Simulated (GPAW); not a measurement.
**CuI (Marshite): convergence and level of theory in optics**

Settings are changed, step by step, from a base run on CuI (Marshite). The cell comes from an older database entry, whose edges can differ from later determinations, mostly by under a per cent.

Main program and level: GPAW 26.7.0; DFT, LDA, plane-wave PAW (GPAW data sets), scalar-relativistic, RPA, optical limit.

The database entry behind the starting cell differs from later determinations by our own check (about 0.15 % long (mineral sample)), so it need not match the best structure at ambient conditions.

### 1. Set-up

Symmetry: F-43m, No. 216, cubic system. Conventional cell: a = 6.063 Å, b = 6.063 Å, c = 6.063 Å, α = 90.00°, β = 90.00°, γ = 90.00°. Nearest to I lie 4 Cu at 2.63 Å. Nearest to Cu lie 4 I at 2.63 Å. Farther neighbours and most contacts between anions are not listed.

### 2. Ground state

The self-consistent density comes first; it also tells whether there is a gap, which decides the occupations and the need for a Drude term.

This step: DFT, LDA, plane-wave PAW (GPAW data sets), scalar-relativistic, ground state (GPAW 26.7.0).

Input file gs.py:

```python
from ase import Atoms
from ase.dft.bandgap import bandgap
from gpaw import GPAW, PW, FermiDirac

atoms = Atoms(['I', 'Cu'],
              cell=[[0.000000000000, 3.031500000000, 3.031500000000],
                    [3.031500000000, 0.000000000000, 3.031500000000],
                    [3.031500000000, 3.031500000000, 0.000000000000]],
              scaled_positions=[[0.000000000000, 0.000000000000, 0.000000000000],
                                [0.750000000000, 0.750000000000, 0.750000000000]],
              pbc=[True, True, True])
atoms.calc = GPAW(mode=PW(450), xc='LDA', kpts={'size': (6, 6, 6), 'gamma': True},
                  occupations=FermiDirac(0.05), maxiter=150, txt='gs.txt')
print('energy (eV)', atoms.get_potential_energy())
print('Fermi level (eV)', atoms.calc.get_fermi_level())
print('valence electrons', atoms.calc.get_number_of_electrons())
print('gap (eV)', bandgap(atoms.calc, output=None)[0])
print('direct gap (eV)', bandgap(atoms.calc, direct=True, output=None)[0])
atoms.calc.write('gs.gpw')
```

The run is started by

```bash
$ OMP_NUM_THREADS=1 python gs.py
```

Numbers of over 12 decimals in the logs are rounded to 6 here.

Output:

```text
__  _  _
 | _ |_)|_||  |
 |__||  | ||/\| - 26.7.0

Versions:
  Python: 3.12.14
  ASE:    3.29.0
  Numpy:  2.5.5
  Scipy:  1.18.1
  Libxc:  7.0.0

Input parameters:
  mode=PW(ecut=450.000000),
  kpts=MonkhorstPack(size=(6, 6, 6), gamma=True),
  maxiter=150,
  occupations=Occupations(name='fermi-dirac', width=0.05, fixmagmom=False),
  xc=XC(name='LDA')

Diagonalizing LCAO Hamiltonian
Converting LCAO to pw mode

[...]
|          1 |         0.452 |     2.000 |
|          2 |         0.452 |     2.000 |
[...]
|         11 |         8.973 |     0.000 |
|         12 |         8.973 |     0.000 |

Gap: 0.954 eV
Transition (v -> c):
  (s=0, k=0, n=8, [0.00, 0.00, 0.00]) -> (s=0, k=0, n=9, [0.00, 0.00, 0.00])
No difference between direct/indirect transitions

--- standard output ---
energy (eV) -6.772137
Fermi level (eV) 4.597252
valence electrons 18.0
gap (eV) 0.954433
direct gap (eV) 0.954433
[key lines of the parts left out:]
Converged in 9 steps
Free energy:      -6.772138
dipole moment: (-27.689732, -27.689732, -27.689732)  # |e|*Ang
```

Wall time 6 s (1 thread of Arm Neoverse V1, shared host); peak memory 0.13 GiB.

Read-outs, printed or worked out from the files:

```
energy                 : -6.772 eV
Fermi energy           : 4.597 eV
gap on the k-mesh      : 0.9544 eV
direct gap on the mesh : 0.9544 eV
electrons              : 18
```

There is a gap, 0.95 eV on this mesh (points off the mesh can give less), so no carriers' term is needed.

### 3. Bands for the response

The response needs many more empty bands than the density does.

This step: DFT, LDA, plane-wave PAW (GPAW data sets), scalar-relativistic, bands at fixed density (GPAW 26.7.0).

Input file nscf.py:

```python
from ase.dft.bandgap import bandgap
from gpaw import GPAW, FermiDirac

calc = GPAW('gs.gpw').fixed_density(kpts={'size': (16, 16, 16), 'gamma': True}, nbands=43, convergence={'bands': 37},
                                    occupations=FermiDirac(0.001), txt='nscf.txt')
print('gap (eV)', bandgap(calc, output=None)[0])
print('direct gap (eV)', bandgap(calc, direct=True, output=None)[0])
print('top band over the Fermi level (eV)', min(calc.get_eigenvalues(kpt=k)[36] for k in range(len(calc.get_ibz_k_points()))) - calc.get_fermi_level())
calc.write('full.gpw', mode='all')
```

The run is started by

```bash
$ OMP_NUM_THREADS=1 python nscf.py
```

Output:

```text
Diagonalizing LCAO Hamiltonian
Converting LCAO to pw mode
convergence criteria:
- Maximum integral of absolute [eigenst]ate change: 4e-08 eV^2 / valence electron
maximum number of iterations: 150

SCF iterations
|iter     |      energy | eigst |  dens |
|iter:   1||             | +3.55 |       |
|iter:   2||             | +2.15 |       |
|iter:   3||             | +1.30 |       |
[...]
|iter:  17||             | -6.75 |       |
|iter:  18||             | -7.18 |       |
|iter:  19||             | -7.57c|       |
SCF steps: 19
  __  _  _
 | _ |_)|_||  |
 |__||  | ||/\| - 26.7.0

Versions:
  Python: 3.12.14
  ASE:    3.29.0
  Numpy:  2.5.5
  Scipy:  1.18.1
  Libxc:  7.0.0

Input parameters:
  mode=PW(ecut=450.000000),
  convergence={'bands': 37},
  gpts=array([21, 21, 21]),
  kpts=MonkhorstPack(size=(16, 16, 16), gamma=True),
  maxiter=150,
  nbands=43,
  occupations=Occupations(name='fermi-dirac', width=0.001, fixmagmom=False),
  parallel={},
  xc=XC(name='LDA')

--- standard output ---
gap (eV) 0.954433
direct gap (eV) 0.954433
top band over the Fermi level (eV) 29.642743
```

It took 4.2 min on 1 thread; peak memory 0.3 GiB.

### 4. Dielectric function, RPA

Transitions between filled and empty bands, summed over the zone, give the optical response, so mesh, band count and broadening shape it.

The induced potential is part of this response.

This step: DFT, LDA, plane-wave PAW (GPAW data sets), scalar-relativistic, RPA, optical limit (GPAW 26.7.0).

Input file df.py:

```python
from gpaw.response.df import DielectricFunction

df = DielectricFunction('full.gpw', frequencies={'type': 'nonlinear', 'domega0': 0.03, 'omega2': 8},
                        ecut=50,
                        eta=0.1,
                        nbands=37,
                        txt='df.txt')
for direction in ['x']:
    df.get_dielectric_function(xc='RPA', direction=direction, filename=f'df_{direction}.csv')
```

The run is started by

```bash
$ OMP_NUM_THREADS=1 python df.py
```

Output:

```text
Using integrator: PointIntegrator
NonLinearFrequencyDescriptor(from 0.000 to 49.084 eV, 463 points)
Nonperiodic BCs:  [False False False]
Using integrator: PointIntegrator
NonLinearFrequencyDescriptor(from 0.000 to 49.084 eV, 463 points)
Nonperiodic BCs:  [False False False]

Calculating chi0 body with:
    Ground state adapter containing:
    Number of spins: 1
    Number of kpoints: 4096
    Number of irreducible kpoints: 145
    Number of completely occupied states: 9
    Number of partially occupied states: 9

    Linear response parametrization:
    q_c: [0.0, 0.0, 0.0]
[...]
Calculating chi0 optical extensions with:
    Ground state adapter containing:
    Number of spins: 1
    Number of kpoints: 4096
    Number of irreducible kpoints: 145
    Number of completely occupied states: 9
    Number of partially occupied states: 9

    Linear response parametrization:
    Number of frequency points: 463
    Planewave cutoff: 50.0
    Number of bands: 37
    Number of planewaves: 59
    Broadening (eta): 0.1
Integrating chi0 head and wings.

Symmetries of q_c:
    Direct symmetries (Uq -> q): 24
    Indirect symmetries (TUq -> q): 24
In total 48 allowed symmetries.

145 groups of equivalent kpoints. 96.4599609375% reduction.

Integral kind: spectral function wings
```

Run time: 23 s. Hardware: 1 thread; peak memory 0.3 GiB.

Numbers from this step:

* electronic dielectric constant ε∞, mean over x, y and z (by symmetry where fewer were run): 6.409

The Im ε, E ∥ x has structure finer than the step of the table below, so its rows give means over 0.5 eV, whole bins alone (the curve runs from 0 to 19.9 eV). Peaks (eV: height): 2.98: 4.86, 4.29: 8.63, 6.99: 8.49.

Sum at mesh points, not converged in k; values under the direct gap are tails of Lorentzian lines. The Im ε, E ∥ x by photon energy; means over each step:

photon energy (eV), Im ε, E ∥ x and a bar:
```
      0.5       0.08 
      1.0       0.53 ##
      1.5       1.16 ####
      2.0       1.57 ######
      2.5       2.70 ##########
      3.0       4.21 #################
      3.5       3.68 ##############
      4.0       5.10 ####################
      4.5       6.98 ############################
      5.0       4.34 #################
      5.5       4.09 ################
      6.0       6.09 ########################
      6.5       6.24 #########################
      7.0       7.59 ##############################
      7.5       5.00 ####################
      8.0       2.96 ############
      8.5       2.64 ##########
      9.0       2.86 ###########
      9.5       3.08 ############
     10.0       2.59 ##########
     10.5       1.88 #######
     11.0       1.41 #####
     11.5       1.18 ####
     12.0       1.13 ####
     12.5       1.05 ####
     13.0       0.99 ####
     13.5       0.84 ###
     14.0       0.78 ###
     14.5       0.69 ##
     15.0       0.69 ##
     15.5       0.65 ##
     16.0       0.57 ##
     16.5       0.54 ##
     17.0       0.52 ##
     17.5       0.58 ##
     18.0       0.54 ##
     18.5       0.47 ##
     19.0       0.38 #
     19.5       0.35 #
```

### 5. Scissors of 0.5 eV

A scissors shift moves all empty bands up rigidly, as a cheap stand-in for the quasiparticle correction.

df.py, as its differences from that of step 4:

```diff
@@ -6,2 +6,3 @@
                         nbands=37,
+                        eshift=0.5,
                         txt='df.txt')
```

The run is started by

```bash
$ OMP_NUM_THREADS=1 python df.py
```

Output:

```text
Using integrator: PointIntegrator
NonLinearFrequencyDescriptor(from 0.000 to 49.084 eV, 463 points)
Nonperiodic BCs:  [False False False]
Using integrator: PointIntegrator
NonLinearFrequencyDescriptor(from 0.000 to 49.084 eV, 463 points)
Nonperiodic BCs:  [False False False]

Calculating chi0 body with:
    Ground state adapter containing:
    Number of spins: 1
    Number of kpoints: 4096
    Number of irreducible kpoints: 145
    Number of completely occupied states: 9
    Number of partially occupied states: 9

    Linear response parametrization:
    q_c: [0.0, 0.0, 0.0]
[...]
Calculating chi0 optical extensions with:
    Ground state adapter containing:
    Number of spins: 1
    Number of kpoints: 4096
    Number of irreducible kpoints: 145
    Number of completely occupied states: 9
    Number of partially occupied states: 9

    Linear response parametrization:
    Number of frequency points: 463
    Planewave cutoff: 50.0
    Number of bands: 37
    Number of planewaves: 59
    Broadening (eta): 0.1
Integrating chi0 head and wings.

Symmetries of q_c:
    Direct symmetries (Uq -> q): 24
    Indirect symmetries (TUq -> q): 24
In total 48 allowed symmetries.

145 groups of equivalent kpoints. 96.4599609375% reduction.

Integral kind: spectral function wings
```

It took 23 s on 1 thread; peak memory 0.3 GiB.

This step gave:

* electronic dielectric constant ε∞, mean over x, y and z (by symmetry where fewer were run): 5.827
* main peak of Im epsilon, first axis: 4.812 eV

The Im ε has structure finer than the step of the table below, so its rows give means over 1 eV, whole bins alone (the curve runs from 0 to 19.9 eV). Peaks (eV: height): base run 3.0: 4.86, 4.3: 8.63, 7.0: 8.49; scissors of 0.5 eV 3.5: 4.83, 4.8: 8.64, 7.4: 8.51.

The runs together. Table of Im ε by photon energy; means over each step:

| photon energy (eV) | base run | scissors of 0.5 eV |
| --- | --- | --- |
| 1 | 0.573 | 0.150 |
| 2 | 1.65 | 1.16 |
| 3 | 3.84 | 2.84 |
| 4 | 5.48 | 3.90 |
| 5 | 4.54 | 6.22 |
| 6 | 5.63 | 4.52 |
| 7 | 6.90 | 6.70 |
| 8 | 3.22 | 5.04 |
| 9 | 2.82 | 2.75 |
| 10 | 2.58 | 3.00 |
| 11 | 1.45 | 1.92 |
| 12 | 1.11 | 1.21 |
| 13 | 0.974 | 1.07 |
| 14 | 0.765 | 0.857 |
| 15 | 0.681 | 0.721 |
| 16 | 0.576 | 0.646 |
| 17 | 0.534 | 0.546 |
| 18 | 0.548 | 0.561 |
| 19 | 0.386 | 0.467 |

ε∞ goes from 6.41 to 5.83, at about the same cost with the bands' step included (this step alone took 23 s, against 23 s).

### 6. ALDA kernel

ALDA on top of RPA lets exchange and correlation respond too.

This step: DFT, LDA, plane-wave PAW (GPAW data sets), scalar-relativistic, linear-response TDDFT with the ALDA kernel, optical limit (GPAW 26.7.0).

Input file df.py:

```python
from gpaw.response.df import DielectricFunction

df = DielectricFunction('full.gpw', frequencies={'type': 'nonlinear', 'domega0': 0.03, 'omega2': 8},
                        ecut=50,
                        eta=0.1,
                        nbands=37,
                        txt='df.txt')
for direction in ['x']:
    df.get_dielectric_function(xc='ALDA', direction=direction, filename=f'df_{direction}.csv')
```

The run is started by

```bash
$ OMP_NUM_THREADS=1 python df.py
```

Output:

```text
Using integrator: PointIntegrator
NonLinearFrequencyDescriptor(from 0.000 to 49.084 eV, 463 points)
Nonperiodic BCs:  [False False False]
Using integrator: PointIntegrator
NonLinearFrequencyDescriptor(from 0.000 to 49.084 eV, 463 points)
Nonperiodic BCs:  [False False False]

Calculating chi0 body with:
    Ground state adapter containing:
    Number of spins: 1
    Number of kpoints: 4096
    Number of irreducible kpoints: 145
    Number of completely occupied states: 9
    Number of partially occupied states: 9

    Linear response parametrization:
    q_c: [0.0, 0.0, 0.0]
[...]
Calculating chi0 optical extensions with:
    Ground state adapter containing:
    Number of spins: 1
    Number of kpoints: 4096
    Number of irreducible kpoints: 145
    Number of completely occupied states: 9
    Number of partially occupied states: 9

    Linear response parametrization:
    Number of frequency points: 463
    Planewave cutoff: 50.0
    Number of bands: 37
    Number of planewaves: 59
    Broadening (eta): 0.1
Integrating chi0 head and wings.

Symmetries of q_c:
    Direct symmetries (Uq -> q): 24
    Indirect symmetries (TUq -> q): 24
In total 48 allowed symmetries.

145 groups of equivalent kpoints. 96.4599609375% reduction.

Integral kind: spectral function wings
```

Wall time 24 s (1 thread); peak memory 0.59 GiB.

Numbers from this step:

* electronic dielectric constant ε∞, mean over x, y and z (by symmetry where fewer were run): 6.665

The Im ε has structure finer than the step of the table below, so its rows give means over 0.5 eV, whole bins alone (the curve runs from 0 to 19.9 eV). Peaks (eV: height): base run 2.98: 4.86, 4.29: 8.63, 6.99: 8.49; ALDA kernel 2.98: 5.12, 4.29: 8.95, 6.93: 9.17.

The runs together. Table of Im ε by photon energy; means over each step:

| photon energy (eV) | base run | ALDA kernel |
| --- | --- | --- |
| 0.5 | 0.0765 | 0.0796 |
| 1.0 | 0.525 | 0.542 |
| 1.5 | 1.16 | 1.21 |
| 2.0 | 1.57 | 1.65 |
| 2.5 | 2.70 | 2.89 |
| 3.0 | 4.21 | 4.44 |
| 3.5 | 3.68 | 3.83 |
| 4.0 | 5.10 | 5.38 |
| 4.5 | 6.98 | 7.05 |
| 5.0 | 4.34 | 4.46 |
| 5.5 | 4.09 | 4.58 |
| 6.0 | 6.09 | 7.06 |
| 6.5 | 6.24 | 7.27 |
| 7.0 | 7.59 | 7.91 |
| 7.5 | 5.00 | 4.75 |
| 8.0 | 2.96 | 2.91 |
| 8.5 | 2.64 | 2.72 |
| 9.0 | 2.86 | 3.02 |
| 9.5 | 3.08 | 3.16 |
| 10.0 | 2.59 | 2.52 |
| 10.5 | 1.88 | 1.79 |
| 11.0 | 1.41 | 1.36 |
| 11.5 | 1.18 | 1.16 |
| 12.0 | 1.13 | 1.13 |
| 12.5 | 1.05 | 1.05 |
| 13.0 | 0.991 | 0.973 |
| 13.5 | 0.836 | 0.827 |
| 14.0 | 0.780 | 0.784 |
| 14.5 | 0.688 | 0.705 |
| 15.0 | 0.687 | 0.706 |
| 15.5 | 0.648 | 0.644 |
| 16.0 | 0.574 | 0.565 |
| 16.5 | 0.539 | 0.534 |
| 17.0 | 0.520 | 0.523 |
| 17.5 | 0.578 | 0.584 |
| 18.0 | 0.537 | 0.514 |
| 18.5 | 0.474 | 0.450 |
| 19.0 | 0.377 | 0.364 |
| 19.5 | 0.353 | 0.353 |

ε∞ goes from 6.41 to 6.66, at about the same cost with the bands' step included (this step alone took 24 s, against 23 s).

### 7. Broadening, 0.02 eV

The broadening is typed; it stands in for lifetimes and for the finite mesh, and it sets peak heights.

This step: DFT, LDA, plane-wave PAW (GPAW data sets), scalar-relativistic, RPA, optical limit (GPAW 26.7.0).

Input file df.py:

```python
from gpaw.response.df import DielectricFunction

df = DielectricFunction('full.gpw', frequencies={'type': 'nonlinear', 'domega0': 0.03, 'omega2': 8},
                        ecut=50,
                        eta=0.02,
                        nbands=37,
                        txt='df.txt')
for direction in ['x']:
    df.get_dielectric_function(xc='RPA', direction=direction, filename=f'df_{direction}.csv')
```

The run is started by

```bash
$ OMP_NUM_THREADS=1 python df.py
```

Output:

```text
Using integrator: PointIntegrator
NonLinearFrequencyDescriptor(from 0.000 to 49.084 eV, 463 points)
Nonperiodic BCs:  [False False False]
Using integrator: PointIntegrator
NonLinearFrequencyDescriptor(from 0.000 to 49.084 eV, 463 points)
Nonperiodic BCs:  [False False False]

Calculating chi0 body with:
    Ground state adapter containing:
    Number of spins: 1
    Number of kpoints: 4096
    Number of irreducible kpoints: 145
    Number of completely occupied states: 9
    Number of partially occupied states: 9

    Linear response parametrization:
    q_c: [0.0, 0.0, 0.0]
[...]
Calculating chi0 optical extensions with:
    Ground state adapter containing:
    Number of spins: 1
    Number of kpoints: 4096
    Number of irreducible kpoints: 145
    Number of completely occupied states: 9
    Number of partially occupied states: 9

    Linear response parametrization:
    Number of frequency points: 463
    Planewave cutoff: 50.0
    Number of bands: 37
    Number of planewaves: 59
    Broadening (eta): 0.02
Integrating chi0 head and wings.

Symmetries of q_c:
    Direct symmetries (Uq -> q): 24
    Indirect symmetries (TUq -> q): 24
In total 48 allowed symmetries.

145 groups of equivalent kpoints. 96.4599609375% reduction.

Integral kind: spectral function wings
```

The job ended after 23 s (1 thread; peak memory 0.3 GiB).

Numbers from this step:

| Property | Result |
| --- | --- |
| electronic dielectric constant ε∞, mean over x, y and z (by symmetry where fewer were run) | 6.414 |

The Im ε has structure finer than the step of the table below, so its rows give means over 0.5 eV, whole bins alone (the curve runs from 0 to 19.9 eV). Peaks (eV: height): base run 2.98: 4.86, 4.29: 8.63, 6.99: 8.49; broadening, 0.02 eV 2.98: 6.88, 4.29: 12.3, 4.47: 10.1, 5.97: 7.57, 6.33: 7.13, 6.99: 10.4, 7.44: 7.17.

The runs together. The Im ε by photon energy; means over each step:

| photon energy (eV) | base run | broadening, 0.02 eV |
| --- | --- | --- |
| 0.5 | 0.0765 | 0.0159 |
| 1.0 | 0.525 | 0.438 |
| 1.5 | 1.16 | 1.15 |
| 2.0 | 1.57 | 1.46 |
| 2.5 | 2.70 | 2.80 |
| 3.0 | 4.21 | 4.47 |
| 3.5 | 3.68 | 3.56 |
| 4.0 | 5.10 | 4.99 |
| 4.5 | 6.98 | 7.73 |
| 5.0 | 4.34 | 4.27 |
| 5.5 | 4.09 | 3.77 |
| 6.0 | 6.09 | 6.45 |
| 6.5 | 6.24 | 6.28 |
| 7.0 | 7.59 | 8.21 |
| 7.5 | 5.00 | 5.11 |
| 8.0 | 2.96 | 2.74 |
| 8.5 | 2.64 | 2.52 |
| 9.0 | 2.86 | 2.89 |
| 9.5 | 3.08 | 3.20 |
| 10.0 | 2.59 | 2.61 |
| 10.5 | 1.88 | 1.86 |
| 11.0 | 1.41 | 1.36 |
| 11.5 | 1.18 | 1.14 |
| 12.0 | 1.13 | 1.13 |
| 12.5 | 1.05 | 1.03 |
| 13.0 | 0.991 | 1.00 |
| 13.5 | 0.836 | 0.813 |
| 14.0 | 0.780 | 0.775 |
| 14.5 | 0.688 | 0.659 |
| 15.0 | 0.687 | 0.682 |
| 15.5 | 0.648 | 0.646 |
| 16.0 | 0.574 | 0.565 |
| 16.5 | 0.539 | 0.528 |
| 17.0 | 0.520 | 0.504 |
| 17.5 | 0.578 | 0.594 |
| 18.0 | 0.537 | 0.532 |
| 18.5 | 0.474 | 0.478 |
| 19.0 | 0.377 | 0.363 |
| 19.5 | 0.353 | 0.343 |

ε∞ stays at 6.41, at about the same cost with the bands' step included (this step alone took 23 s, against 23 s).

### 8. The ladder

Times include the step that made the bands; memory is that of the last step alone.

Times are for 1 thread of Arm Neoverse V1, shared host. Results by setting:

| no. | run | electronic dielectric constant ε∞, mean over x, y and z (by symmetry where fewer were run) | time | memory (GiB) |
| --- | --- | --- | --- | --- |
| 1 | dielectric function, RPA | 6.409 | 4.6 min | 0.3 |
| 2 | scissors of 0.5 eV | 5.827 | 4.5 min | 0.3 |
| 3 | ALDA kernel | 6.665 | 4.6 min | 0.59 |
| 4 | broadening, 0.02 eV | 6.414 | 4.5 min | 0.3 |

### 9. Summary of results

| Item | Value |
| --- | --- |
| electronic dielectric constant ε∞, mean over x, y and z (by symmetry where fewer were run) (RPA) | 6.41 |

In words: ε∞ moves most in “scissors of 0.5 eV” (-9 %) and “ALDA kernel” (+4 %). It changes by under 1 % in “broadening, 0.02 eV”. On the mesh the gap is 0.95 eV and the least direct gap 0.95 eV. Across the runs of step 8 the electronic dielectric constant ε∞, mean over x, y and z (by symmetry where fewer were run) runs from 5.83 (scissors of 0.5 eV) to 6.66 (ALDA kernel). In the base spectrum excitons and phonon-assisted transitions are missing; LDA gaps are as a rule too small, which pulls the onset down and ε∞ up. Spin-orbit coupling is left out although heavy atoms are present. In this version of GPAW the matrix elements of the optical limit are incomplete, which can lower ε − 1 by up to a tenth where first-row anions or d states rule, and shift it by more in d metals. In the base run the sum runs over mesh points 0.11 Å⁻¹ apart with no interpolation, so peaks are partly noise of the mesh; over so small a direct gap single mesh points weigh heavily, so ε∞, n and their changes from run to run can be far off.

[Machine, clock and banner lines and Python warnings are left out of the logs.]

[Logs are printed without paths, hosts, clocks, repeated set-up lines and the standing remarks that a program may print on its own settings, such as how far it seeks lower states.]

[Hosts, paths, dates, database ids (printed as entryN), source tags and the programs' standing remarks are cut or masked in the printed files.]
